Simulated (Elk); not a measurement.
# Magnetic state of HfCo from several starts, part 3 of 3

Aim: find out whether HfCo carries moments, and which collinear order costs least.

Elk 11.2.3 (patched build); PBE; all-electron APW+lo, Dirac cores, scalar-relativistic bands.

So far. Step 5 (Run 4 (antiferro q=(1/2,1/2,1/2) +-)): It lies 22.0 meV a seeded atom over the first start. Step 6 (Run 5 (no spin polarisation)): It lies 21.6 meV a seeded atom over the first start.

### 8. The lowest state with spin–orbit coupling

Level of this step: PBE; all-electron APW+lo, Dirac cores, scalar-relativistic bands with second-variational spin-orbit coupling (Elk).

Orbital moments arise only with spin–orbit coupling, and measured moments hold them.

The run goes on from the saved lowest state, with the moments along the z axis of the cell.

The input, elk.in:

```
tasks
  1
  15

xctype
  20

rgkmax
  7.0

nempty
  14

swidth
  0.005

reducebf
  0.5

epsengy
  1e-05

maxscl
  100

lmaxi
  3

lmaxapw
  6

lmaxo
  4

nrmtscf
  0.5

stype
  0

spinpol
  .true.

spinorb
  .true.

cmagz
  .true.

sppath
  './'

avec
  5.97909345832 0.00000000000 0.00000000000
  0.00000000000 5.97909345832 0.00000000000
  0.00000000000 0.00000000000 5.97909345832

atoms
  2
  'Hf.in'
  1
  0.5000000000 0.5000000000 0.5000000000   0.000000 0.000000 0.000000
  'Co.in'
  1
  0.0000000000 0.0000000000 0.0000000000   0.000000 0.000000 -0.000150

ngridk
  8 8 8
```

On the command line:

```console
$ OMP_NUM_THREADS=2 elk
```

Numbers of over 12 decimals in the logs are rounded to 6 here.

Log:

```text
Warning(gndstate): core states of species 2 leak from the muffin-tin :   0.5140960768E-03
Warning(chksvso): spin-orbit splittings by the second variation are low [figures from our tests cut]: local-orbitals by j (lorbdm 7 and 8, zora) mend levels alone

--- INFO.OUT ---
┌─────────────────────────┐
│ Elk code version 11.2.3 │
└─────────────────────────┘

All units are atomic (Hartree, Bohr, etc.)

┌──────────────────────────────────────────┐
│ Ground-state run resuming from STATE.OUT │
└──────────────────────────────────────────┘

Lattice vectors :
   5.979093458       0.000000000       0.000000000
   0.000000000       5.979093458       0.000000000
   0.000000000       0.000000000       5.979093458

Species : 1 (Hf)
 parameters loaded from : Hf.in
 name : hafnium
 nuclear charge    :   -72.00000000
 electronic charge :    72.00000000
 atomic mass :    325367.3659
 muffin-tin radius :    2.761255984
 number of radial points in muffin-tin :    349
 inner part over the whole radius :   0.9929157764E-02
 number on inner part of muffin-tin    :    246
 approximate nuclear radius :   0.1000320365E-03
 number of mesh points to nuclear radius :    121
 atomic positions (lattice), magnetic fields (Cartesian) :
  1 :   0.00000000  0.00000000  0.00000000    0.00000000  0.00000000  0.00000000

Species : 2 (Co)
 parameters loaded from : Co.in
 name : cobalt
 nuclear charge    :   -27.00000000
 electronic charge :    27.00000000
 atomic mass :    107428.6517
 muffin-tin radius :    2.366790843
 number of radial points in muffin-tin :    249
 inner part over the whole radius :   0.9674941302E-02
 number on inner part of muffin-tin    :    172
 approximate nuclear radius :   0.7243775530E-04
 number of mesh points to nuclear radius :     76
 atomic positions (lattice), magnetic fields (Cartesian) :
  1 :   0.50000000  0.50000000  0.50000000    0.00000000  0.00000000  0.00000000

Total number of atoms per unit cell :    2
Total muffin-tin volume :    143.7230110
 ratio of muffin-tin to unit cell volume :   0.6723885069

Spin treatment :
 spin-polarised
 spin-orbit coupling
 global magnetic field (Cartesian) :    0.000000000       0.000000000       0.000000000
 collinear magnetisation in z-direction

Number of Bravais lattice symmetries :   48
Number of crystal symmetries         :    8
Crystal has inversion symmetry
Real symmetric eigensolver will be used

k-point grid :      8     8     8
k-point offset :    0.000000000       0.000000000       0.000000000
k-point set is reduced with full crystal symmetry group
Total number of k-points :       90

Muffin-tin radius times maximum |G+k| :    7.000000000
 using average radius
Maximum |G+k| for APW functions       :    2.730084275
Maximum (1/2)|G+k|²                   :    3.726680073
Maximum |G| for potential and density :    12.00000000
Constant for pseudocharge density :    8
 order of it for each species :   13  13
 order of it for pair densities of each species (exact exchange by exxq0 0: 13) :   11   8
Radial integration step length :    1

G-vector grid sizes :     24    24    24
Number of G-vectors :     6235

Maximum angular momentum used for
 APW functions            :    6
 outer part of muffin-tin :    4
 inner part of muffin-tin :    3

Number of empty states         :     28
Total number of valence states :     98
Total number of core states    :     58

Third-order local-orbitals added for an l without core states : T
Total number of local-orbitals :     56

Exchange-correlation functional :     20     0     0
 Perdew-Burke-Ernzerhof, Phys. Rev. Lett. 77, 3865 (1996)
 gradient requirement :    1
 generalised gradient approximation (GGA)

Smearing type :    0
 Gaussian
Smearing width :   0.5000000000E-02
Effective electronic temperature (K) :    1578.875124

Mixing type :    3
 Broyden mixing, J. Phys. A: Math. Gen. 17, L317 (1984)

Potential read in from STATE.OUT

┌──────────────────────────────┐
│ Self-consistent loop started │
└──────────────────────────────┘

[... earlier loops left out ...]

┌──────────────────┐
│ Loop number : 18 │
└──────────────────┘

Energies :
 Fermi                       :     0.338830
 sum of occupied eigenvalues :     -10035.114023073
 electron kinetic            :      18303.110122014
 core electron kinetic       :      17629.019636528
 Coulomb                     :     -34424.835412710
 Coulomb potential           :     -27855.265925850
 nuclear-nuclear             :     -1663.7026323887
 electron-nuclear            :     -37709.614835490
 Hartree                     :      4948.4820551686
 Madelung                    :     -20497.202449785
 xc potential                :     -482.93031209887
 xc effective B-field        :    -0.27906908429266E-01
 external B-field            :      0.000000
 exchange                    :     -364.01587836702
 correlation                 :     -5.614426
 electron entropic           :    -0.39634612708711E-03
 total energy                :     -16491.355991059
 (external B-field energy excluded from total)

Density of states at Fermi energy :    31.70769017
 (states/Hartree/unit cell)

Estimated indirect band gap :   0.1711508147E-03
 from k-point 81 to k-point 86
Estimated direct band gap   :   0.6426018170E-02
 at k-point 72

Charges :
 core                        :    58.00000000
 valence                     :    41.00000000
 interstitial                :    2.299939483
 muffin-tins (core leakage)
  species : 1 (Hf)
   atom 1                    :    70.47464421     ( -0.6741554137E-04)
  species : 2 (Co)
   atom 1                    :    26.22541631     (  0.5140960768E-03)
 total in muffin-tins        :    96.70006052
 total calculated charge     :    98.99159275
 total charge                :    99.00000000
 error                       :   0.8407252589E-02

Moments :
 interstitial                :  -0.4781498050E-01
 muffin-tins
  species : 1 (Hf)
   atom 1                    :  -0.8717199833E-01
  species : 2 (Co)
   atom 1                    :    1.030671892
 total in muffin-tins        :   0.9434998939
 total moment                :   0.8956849134

┌──────────────────────────────┐
│ Self-consistent loop stopped │
└──────────────────────────────┘

Warning : core states of species 2 leak from the muffin-tin :   0.5140960768E-03

Wrote STATE.OUT
```

Wall time 58 s (2 threads of Arm Neoverse V2, shared host); peak memory 0.08 GiB; 1.9 min of CPU time.

This step gave:

| Property | Result |
| --- | --- |
| density of states at the Fermi level | 1.165 states/eV/cell |
| moment between the spheres | -0.04782 μB |
| magnetization | 0.8957 μB |
| final state | ferromagnetic |
| largest moment | 1.031 μB |

Orbital moment <L> in the sphere by atom:

```
atom  x (μB)  y (μB)  z (μB)    size
 Hf1  0.0000  0.0000  0.0046  0.0046
 Co2  0.0000  0.0000  0.0701  0.0701
```

### 9. Outcome

- lowest state found: ferromagnetic (typed ferro +)
- largest site moment: 1.01 μB
- next state: non-magnetic, 21.6 meV a seeded atom higher
- energy gained by spin polarisation: 21.6 meV a seeded atom
- with spin–orbit coupling: largest spin moment and its orbital moment: 1.03 and 0.0701 μB

The lowest state found is ferromagnetic, reached from the start ferro +, with moments up to 1.01 μB. Spin polarisation gains little. 3 starts left the typed pattern (a sign turned or a seeded moment died), so such an energy belongs to the state reached, not the one typed. The orbital moment is parallel to the spin, as Hund's third rule has it for a shell over half filled. This is the lowest of 5 finished starts, no proof of the ground state. The smearing is not Fermi–Dirac, so its width is no temperature.

[Logs and program files are shortened in this print: banners, set-up blocks, solver, clock and traceback lines can be left out without a mark of their own.]

[Logs are printed without paths, hosts, clocks, repeated set-up lines and the standing remarks that a program may print on its own settings, such as how far it seeks lower states.]

[Hosts, paths, dates, database ids (printed as entryN), source tags and the programs' standing remarks are cut or masked in the printed files.]

[Where a cell is said to come from a database of computed structures, the database is the Materials Project.]
